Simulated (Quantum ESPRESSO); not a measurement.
# Bands by layer and vacuum level of the (311) face of fcc Al (9-atom slab), part 9 of 9

Wanted: the bands by layer, the work function or ionisation potential, and valence spectra of the (311) face of fcc Al (9-atom slab).

Quantum ESPRESSO 7.5; DFT, PBEsol, plane waves, ultrasoft GBRV pseudopotentials, scalar-relativistic.

So far, work function, upper face (eV): step 5 (planar potential and vacuum level) 4.36; step 11 (other settings: planar potential: ecutrho = 480.0) 4.36.

### Step 12. Projected DOS and spectra: ecutrho = 480.0

Level of this step: DFT, PBEsol, plane waves, ultrasoft GBRV pseudopotentials, scalar-relativistic; changed: ecutrho = 480.0 (Quantum ESPRESSO).

projwfc.x splits the states by atom and shell, which the spectra need, since each shell has its own cross section.

Contents of projwfc.in:

```
&projwfc
  prefix = 'pes'
  outdir = './tmp'
  filpdos = 'pes'
  ngauss = 0
  degauss = 0.01102
  DeltaE = 0.05
  Emin = -29.16
  Emax = 12.84
/
```

Command:

```
OMP_NUM_THREADS=1 mpirun -n 8 projwfc.x -in projwfc.in > projwfc.out
```

The program printed:

```text
[banner, memory and clock lines left out]
Program PROJWFC v.7.5 starts

          URL

     ./tmp/pes.save/

     IMPORTANT: XC functional enforced from input :
     Exchange-correlation= PBESOL
                           (   1   4  10   8   0   0   0)
     Any further DFT definition will be discarded
     Please, verify this is what you really want

     negative rho (up, down):  1.304E-04 0.000E+00

     Gaussian broadening (read from input): ngauss,degauss=   0    0.011020

     Calling projwave ....
     one sub-group per band group will be used

     linear algebra parallelized on   4 procs

  Problem Sizes
  natomwfc =           36
  nx       =           18
  nbnd     =           23
  nkstot   =           91
  npwx     =         1314
  nkb      =           81

     Atomic states used for projection
     (read from pseudopotential files):

     state #   1: atom   1 (Al ), wfc  1 (l=0 m= 1)
     state #   2: atom   1 (Al ), wfc  2 (l=1 m= 1)
     state #   3: atom   1 (Al ), wfc  2 (l=1 m= 2)
     state #   4: atom   1 (Al ), wfc  2 (l=1 m= 3)
     state #   5: atom   2 (Al ), wfc  1 (l=0 m= 1)
     state #   6: atom   2 (Al ), wfc  2 (l=1 m= 1)
     state #   7: atom   2 (Al ), wfc  2 (l=1 m= 2)
     state #   8: atom   2 (Al ), wfc  2 (l=1 m= 3)
     state #   9: atom   3 (Al ), wfc  1 (l=0 m= 1)
     state #  10: atom   3 (Al ), wfc  2 (l=1 m= 1)
     state #  11: atom   3 (Al ), wfc  2 (l=1 m= 2)
     state #  12: atom   3 (Al ), wfc  2 (l=1 m= 3)
     state #  13: atom   4 (Al ), wfc  1 (l=0 m= 1)
     state #  14: atom   4 (Al ), wfc  2 (l=1 m= 1)
     state #  15: atom   4 (Al ), wfc  2 (l=1 m= 2)
     state #  16: atom   4 (Al ), wfc  2 (l=1 m= 3)
[...]
state #  29: atom   8 (Al ), wfc  1 (l=0 m= 1)
     state #  30: atom   8 (Al ), wfc  2 (l=1 m= 1)
     state #  31: atom   8 (Al ), wfc  2 (l=1 m= 2)
     state #  32: atom   8 (Al ), wfc  2 (l=1 m= 3)
     state #  33: atom   9 (Al ), wfc  1 (l=0 m= 1)
     state #  34: atom   9 (Al ), wfc  2 (l=1 m= 1)
     state #  35: atom   9 (Al ), wfc  2 (l=1 m= 2)
     state #  36: atom   9 (Al ), wfc  2 (l=1 m= 3)

 k =   0.0000000000  0.0000000000  0.0000000000
==== e(   1) =    -9.94597 eV ====
     psi = 0.174*[#  17]+0.151*[#  13]+0.151*[#  21]+0.114*[#   9]+0.114*[#  25]
          +0.058*[#   5]+0.058*[#  29]+0.029*[#   1]+0.029*[#  33]+0.021*[#   6]
          +0.021*[#  30]+0.018*[#   2]+0.018*[#  34]+0.015*[#  10]+0.015*[#  26]
          +0.005*[#  14]+0.005*[#  22]
    |psi|^2 = 0.994
==== e(   2) =    -9.10271 eV ====
     psi = 0.120*[#  18]+0.107*[#   9]+0.107*[#  25]+0.103*[#   5]+0.103*[#  29]
          +0.073*[#  14]+0.073*[#  22]+0.066*[#   1]+0.066*[#  33]+0.039*[#  13]
          +0.039*[#  21]+0.028*[#   2]+0.028*[#  34]+0.015*[#  10]+0.015*[#  26]
          +0.006*[#   6]+0.006*[#  30]
    |psi|^2 = 0.994
==== e(   3) =    -7.85598 eV ====
     psi = 0.134*[#  10]+0.134*[#  26]+0.098*[#   1]+0.098*[#  33]+0.089*[#   5]
          +0.089*[#  29]+0.088*[#  14]+0.088*[#  22]+0.060*[#  17]+0.017*[#  13]
          +0.017*[#  21]+0.016*[#   9]+0.016*[#  25]+0.014*[#   2]+0.014*[#  34]
          +0.011*[#   6]+0.011*[#  30]
    |psi|^2 = 0.994
==== e(   4) =    -6.16429 eV ====
     psi = 0.125*[#  18]+0.123*[#   1]+0.123*[#  33]+0.114*[#  10]+0.114*[#  26]
          +0.086*[#   6]+0.086*[#  30]+0.053*[#  13]+0.053*[#  21]+0.035*[#   5]
          +0.035*[#  29]+0.014*[#   9]+0.014*[#  25]+0.008*[#  14]+0.008*[#  22]
          +0.001*[#   8]+0.001*[#  32]
    |psi|^2 = 0.994
==== e(   5) =    -4.14865 eV ====
     psi = 0.151*[#   1]+0.151*[#  33]+0.136*[#   6]+0.136*[#  30]+0.118*[#  14]
          +0.118*[#  22]+0.051*[#  17]+0.034*[#   9]+0.034*[#  25]+0.021*[#   2]
          +0.021*[#  34]+0.005*[#   8]+0.005*[#  32]+0.002*[#  12]+0.002*[#  28]

    |psi|^2 = 0.990
==== e(   6) =    -3.58889 eV ====
     psi = 0.235*[#  20]+0.191*[#  16]+0.191*[#  24]+0.102*[#  12]+0.102*[#  28]
          +0.028*[#   8]+0.028*[#  32]+0.023*[#   5]+0.023*[#  29]+0.014*[#   9]
          +0.014*[#  25]+0.006*[#   1]+0.006*[#  33]+0.005*[#  10]+0.005*[#  26]
          +0.004*[#   6]+0.004*[#  30]+0.004*[#  13]+0.004*[#  21]+0.003*[#   4]
          +0.003*[#  36]+0.002*[#  18]
    |psi|^2 = 0.997
==== e(   7) =    -3.45931 eV ====
     psi = 0.163*[#  17]+0.137*[#  13]+0.137*[#  21]+0.066*[#  12]+0.066*[#  28]
          +0.064*[#   9]+0.064*[#  25]+0.055*[#   8]+0.055*[#  32]+0.027*[#  16]
          +0.027*[#  24]+0.022*[#   5]+0.022*[#  29]+0.020*[#   4]+0.020*[#  36]
          +0.007*[#   6]+0.007*[#  30]+0.006*[#  10]+0.006*[#  26]+0.005*[#   1]
[...]
|psi|^2 = 0.985
==== e(   8) =    -2.69642 eV ====
     psi = 0.109*[#   8]+0.109*[#  32]+0.083*[#   9]+0.083*[#  25]+0.062*[#  18]
[...]
+0.001*[#   2]+0.001*[#  34]+0.001*[#  10]+0.001*[#  26]
    |psi|^2 = 0.987
==== e(   9) =    -2.61786 eV ====
     psi = 0.132*[#  12]+0.132*[#  28]+0.093*[#   5]+0.093*[#  29]+0.075*[#  16]
[...]
+0.002*[#  14]+0.002*[#  22]+0.002*[#  26]
    |psi|^2 = 0.987
==== e(  10) =    -2.20258 eV ====
     psi = 0.120*[#   1]+0.120*[#  33]+0.111*[#  18]+0.082*[#   2]+0.082*[#  34]
[...]
+0.002*[#  28]
    |psi|^2 = 0.985
==== e(  11) =    -1.52408 eV ====
     psi = 0.106*[#   4]+0.106*[#  36]+0.101*[#  17]+0.095*[#   8]+0.095*[#  32]
[...]
+0.004*[#  30]+0.004*[#   2]+0.004*[#  34]
    |psi|^2 = 0.984
==== e(  12) =    -1.15129 eV ====
     psi = 0.140*[#  20]+0.095*[#   5]+0.095*[#  29]+0.068*[#   8]+0.068*[#  32]
[...]
+0.002*[#  33]
    |psi|^2 = 0.976
==== e(  13) =    -0.06055 eV ====
     psi = 0.223*[#   2]+0.223*[#  34]+0.080*[#  14]+0.080*[#  22]+0.067*[#   1]
[...]
+0.002*[#  28]+0.001*[#   4]+0.001*[#  36]
    |psi|^2 = 0.975
==== e(  14) =     0.10189 eV ====
     psi = 0.129*[#   4]+0.129*[#  36]+0.087*[#  18]+0.086*[#  13]+0.086*[#  21]
[...]
+0.007*[#  24]
    |psi|^2 = 0.977
==== e(  15) =     0.46961 eV ====
     psi = 0.135*[#  16]+0.135*[#  24]+0.073*[#   5]+0.073*[#  29]+0.057*[#   6]
[...]
+0.003*[#  13]+0.003*[#  21]+0.001*[#   9]+0.001*[#  25]
    |psi|^2 = 0.967
==== e(  16) =     1.86985 eV ====
     psi = 0.129*[#   2]+0.129*[#  34]+0.114*[#   6]+0.114*[#  30]+0.057*[#  20]
[...]
+0.001*[#  24]
    |psi|^2 = 0.968
[...]
+0.002*[#  26]
[...]
+0.004*[#  33]
[...]
+0.001*[#  34]
[...]
+0.002*[#  26]
[...]
+0.002*[#  30]+0.002*[#   5]+0.002*[#  29]
[...]
k =   0.0000000000  0.0335012685  0.0000000000
[...]
+0.003*[#  12]+0.003*[#  28]+0.002*[#   8]+0.002*[#  32]
[...]
+0.002*[#  28]+0.001*[#   4]+0.001*[#  36]
[...]
+0.001*[#  36]
[...]
+0.002*[#   8]+0.002*[#  32]
[...]
+0.002*[#  30]+0.001*[#  18]
[...]
+0.001*[#  36]
[...]
+0.002*[#  26]
[...]
+0.003*[#   2]+0.003*[#  34]
[...]
+0.002*[#   9]+0.002*[#  25]
[...]
+0.011*[#  26]+0.003*[#  20]
[...]
+0.013*[#  33]+0.005*[#  20]
[...]
+0.003*[#   8]+0.003*[#  32]
[...]
+0.005*[#   6]+0.005*[#  30]+0.004*[#  16]+0.004*[#  24]
[...]
+0.002*[#   9]+0.002*[#  25]
[...]
+0.003*[#  16]+0.003*[#  24]
[...]
+0.004*[#   8]+0.004*[#  32]+0.003*[#  10]+0.003*[#  26]
[...]
+0.004*[#  16]+0.004*[#  24]
[...]
+0.002*[#  12]+0.002*[#  28]
[...]
+0.007*[#  32]+0.003*[#  12]+0.003*[#  28]+0.002*[#  18]
[...]
+0.003*[#  18]
[...]
+0.001*[#  30]
[...]
+0.002*[#  22]
[...]
k =   0.0000000000  0.0670025369  0.0000000000
[...]
+0.002*[#  36]
[...]
+0.001*[#  24]
[...]
+0.004*[#  36]+0.002*[#  12]+0.002*[#  28]
[...]
+0.003*[#  33]+0.003*[#  13]+0.003*[#  21]
[...]
+0.004*[#   1]+0.004*[#  33]+0.001*[#   2]+0.001*[#  34]
[...]
k =   0.0000000000  0.1005038054  0.0000000000
[...]
+0.004*[#  24]+0.004*[#  28]+0.003*[#  36]+0.002*[#  20]
[...]
+0.008*[#  25]+0.007*[#  20]+0.002*[#  12]+0.002*[#  28]
[...]
+0.005*[#   9]+0.005*[#  25]+0.003*[#   8]+0.003*[#  32]
[...]
+0.001*[#  16]+0.001*[#  20]+0.001*[#  24]
[...]
k =   0.0000000000  0.1340050738  0.0000000000
[...]
+0.016*[#  12]+0.016*[#  28]+0.012*[#  18]+0.004*[#  17]
[...]
+0.003*[#  16]+0.003*[#  24]+0.002*[#   6]+0.002*[#  30]
[...]
+0.004*[#  26]+0.003*[#   8]+0.003*[#  32]
[...]
k =   0.0000000000  0.1675063423  0.0000000000
[...]
+0.005*[#  22]+0.001*[#   4]+0.001*[#  36]
[...]
+0.005*[#  14]+0.005*[#  22]+0.002*[#   2]+0.002*[#  34]
[...]
+0.001*[#  14]+0.001*[#  22]+0.001*[#  36]
[...]
+0.003*[#  13]+0.003*[#  21]+0.002*[#  16]+0.002*[#  24]
[...]
+0.002*[#  24]+0.002*[#   1]+0.002*[#  33]
[...]
k =   0.0000000000  0.2010076107  0.0000000000
[...]
+0.006*[#  36]+0.004*[#   6]+0.004*[#  30]
[...]
+0.003*[#   5]+0.003*[#  29]+0.002*[#  16]+0.002*[#  24]
[...]
+0.003*[#  10]+0.003*[#  26]+0.002*[#  12]+0.002*[#  28]
[...]
k =   0.0000000000  0.2345088792  0.0000000000
[...]
+0.011*[#  21]+0.011*[#   5]+0.011*[#  29]
[...]
+0.005*[#  24]+0.004*[#   1]+0.004*[#  33]
[...]
k =   0.0000000000  0.2680101476  0.0000000000
[...]
+0.007*[#  13]+0.007*[#  18]+0.007*[#  21]
[...]
+0.002*[#   1]+0.002*[#  33]
[...]
+0.003*[#   4]+0.003*[#  36]
[...]
+0.003*[#  24]+0.003*[#  20]
[...]
+0.013*[#   8]+0.013*[#  32]
[... cut ...]
1]+0.016*[#  15]
[...]
+0.002*[#  11]+0.002*[#  17]+0.002*[#  27]
[...]
k =   0.4444444444  0.2680101486  0.0000000000
[...]
+0.003*[#  26]+0.002*[#   4]+0.002*[#  36]
[...]
+0.002*[#   6]+0.002*[#  30]
[...]
+0.001*[#  22]
[...]
+0.004*[#  34]
[...]
+0.002*[#  20]
[...]
+0.002*[#  34]+0.002*[#  17]+0.001*[#   6]+0.001*[#  30]
[...]
+0.008*[#  27]+0.005*[#  18]+0.003*[#   2]+0.003*[#  34]
[...]
+0.002*[#  11]+0.002*[#  27]+0.002*[#   6]+0.002*[#  30]
[...]
+0.006*[#  28]+0.005*[#   9]+0.005*[#  25]+0.001*[#  18]
[...]
+0.006*[#  20]+0.004*[#  12]+0.004*[#  28]
[...]
+0.007*[#  14]+0.007*[#  22]+0.001*[#   2]+0.001*[#  34]
[...]
+0.002*[#  28]+0.001*[#   8]+0.001*[#  32]
[...]
+0.001*[#  23]
[...]
+0.004*[#  32]+0.001*[#  18]
[...]
+0.001*[#  34]
[...]
+0.005*[#  19]
[...]
+0.001*[#   7]+0.001*[#  31]
[...]
+0.004*[#   1]+0.004*[#  33]+0.004*[#   8]+0.004*[#  32]
    |psi|^2 = 0.902
==== e(  20) =     2.89133 eV ====
     psi = 0.055*[#   4]+0.055*[#  36]+0.046*[#   8]+0.046*[#  32]+0.041*[#  13]
[...]
+0.007*[#  22]+0.007*[#  18]+0.005*[#   6]+0.005*[#  30]
    |psi|^2 = 0.870
==== e(  21) =     3.08301 eV ====
     psi = 0.074*[#   2]+0.074*[#  34]+0.063*[#  18]+0.046*[#   3]+0.046*[#  35]
[...]
|psi|^2 = 0.889
==== e(  22) =     3.59417 eV ====
     psi = 0.074*[#   5]+0.074*[#  29]+0.072*[#   9]+0.072*[#  25]+0.065*[#  10]
[...]
+0.001*[#  32]
    |psi|^2 = 0.839
==== e(  23) =     3.82629 eV ====
     psi = 0.076*[#   6]+0.076*[#  30]+0.062*[#   2]+0.062*[#  34]+0.060*[#  10]
[...]
|psi|^2 = 0.903

 k =   0.4444444444  0.3015114170  0.0000000000
==== e(   1) =    -4.88729 eV ====
     psi = 0.184*[#  19]+0.129*[#  17]+0.115*[#  11]+0.115*[#  27]+0.081*[#  16]
[...]
+0.002*[#  28]
    |psi|^2 = 0.994
==== e(   2) =    -4.80163 eV ====
     psi = 0.159*[#  15]+0.159*[#  23]+0.108*[#  13]+0.108*[#  21]+0.092*[#  20]
[...]
+0.003*[#   2]+0.003*[#  34]+0.003*[#  16]+0.003*[#  24]+0.002*[#  14]
          +0.002*[#  22]+0.001*[#  18]
    |psi|^2 = 0.993
==== e(   3) =    -4.47805 eV ====
     psi = 0.159*[#  19]+0.125*[#  15]+0.125*[#  23]+0.086*[#  11]+0.086*[#  27]
          +0.060*[#  17]+0.057*[#  13]+0.057*[#  21]+0.042*[#   9]+0.042*[#  25]
          +0.033*[#   7]+0.033*[#  31]+0.018*[#   5]+0.018*[#  29]+0.012*[#   3]
          +0.012*[#  35]+0.005*[#   1]+0.005*[#  33]+0.003*[#   6]+0.003*[#  30]
          +0.002*[#   2]+0.002*[#  34]+0.002*[#  10]+0.002*[#  26]
    |psi|^2 = 0.994
==== e(   4) =    -4.08372 eV ====
     psi = 0.146*[#  11]+0.146*[#  27]+0.077*[#   9]+0.077*[#  25]+0.057*[#   8]
          +0.057*[#  32]+0.048*[#  18]+0.047*[#   1]+0.047*[#  33]+0.030*[#   3]
          +0.030*[#  35]+0.024*[#  16]+0.024*[#  24]+0.021*[#   5]+0.021*[#  29]
          +0.015*[#  15]+0.015*[#  23]+0.013*[#   2]+0.013*[#  34]+0.011*[#  12]
          +0.011*[#  28]+0.009*[#   7]+0.009*[#  31]+0.008*[#  13]+0.008*[#  21]
          +0.006*[#  20]+0.004*[#   4
```

The job ended after 2.1 s (8 MPI ranks of Arm Neoverse V2, shared host; 17 s of CPU time).

This step gave:

| Quantity | Value |
| --- | --- |
| share of occupied states in no projected shell | 0.015 of the occupied states in the window |
| DOS at the Fermi level | 3.862 states/eV/cell |

The two runs compared:

| quantity | this run | base run | difference |
| --- | --- | --- | --- |
| DOS at the Fermi level (states/eV/cell) | 3.8618 | 3.8607 | 0.00110 |

### Step 13. Summary of results

```
work function : 4.36 eV
```

The Fermi level of the (311) face of fcc Al (9-atom slab) lies 4.36 eV below the vacuum. No level with weight over 0.3 between −3.0 and 2.5 eV at the labelled points has over 36 % of its weight in the top region and under 6 % in the middle, the test used here for a surface state; levels near these limits can still be surface states of a thicker slab. At 21.2 eV the valence spectrum has its highest listed peaks within 10.8 eV at 0.5 eV (Al 3p), 1.5 eV (Al 3p), 2.2 eV (Al 3p) and 4.4 eV (Al 3s). At 1486.7 eV the valence spectrum has its highest listed peaks within 10.8 eV at 0.5 eV (Al 3s), 2.4 eV (Al 3s), 4.4 eV (Al 3s) and 6.3 eV (Al 3s). The shell named is the one with most of the intensity, cross sections included, not always the one with most states there. In the main run, from 1486.7 eV towards hard X-rays the Al 3s share grows by 15 points, as its cross section falls more slowly with photon energy than those of the shells it gains on. Small or evenly spaced maxima in the DOS and spectra can be ripples of the k-mesh or the slab's few quantum-well levels. The slab's own atoms span 9.6 Å, so bulk bands appear as a few quantum-well levels, and states of the two faces can mix.

[Logs are printed without paths, hosts, clocks, repeated set-up lines and the standing remarks that a program may print on its own settings, such as how far it seeks lower states.]

[Hosts, paths, dates, database ids (printed as entryN), source tags and the programs' standing remarks are cut or masked in the printed files.]

[Maps of the electrostatic potential energy from the unnamed code leave out the sawtooth potential of an applied field or a dipole correction, so their vacuum need not be flat; work functions include it.]
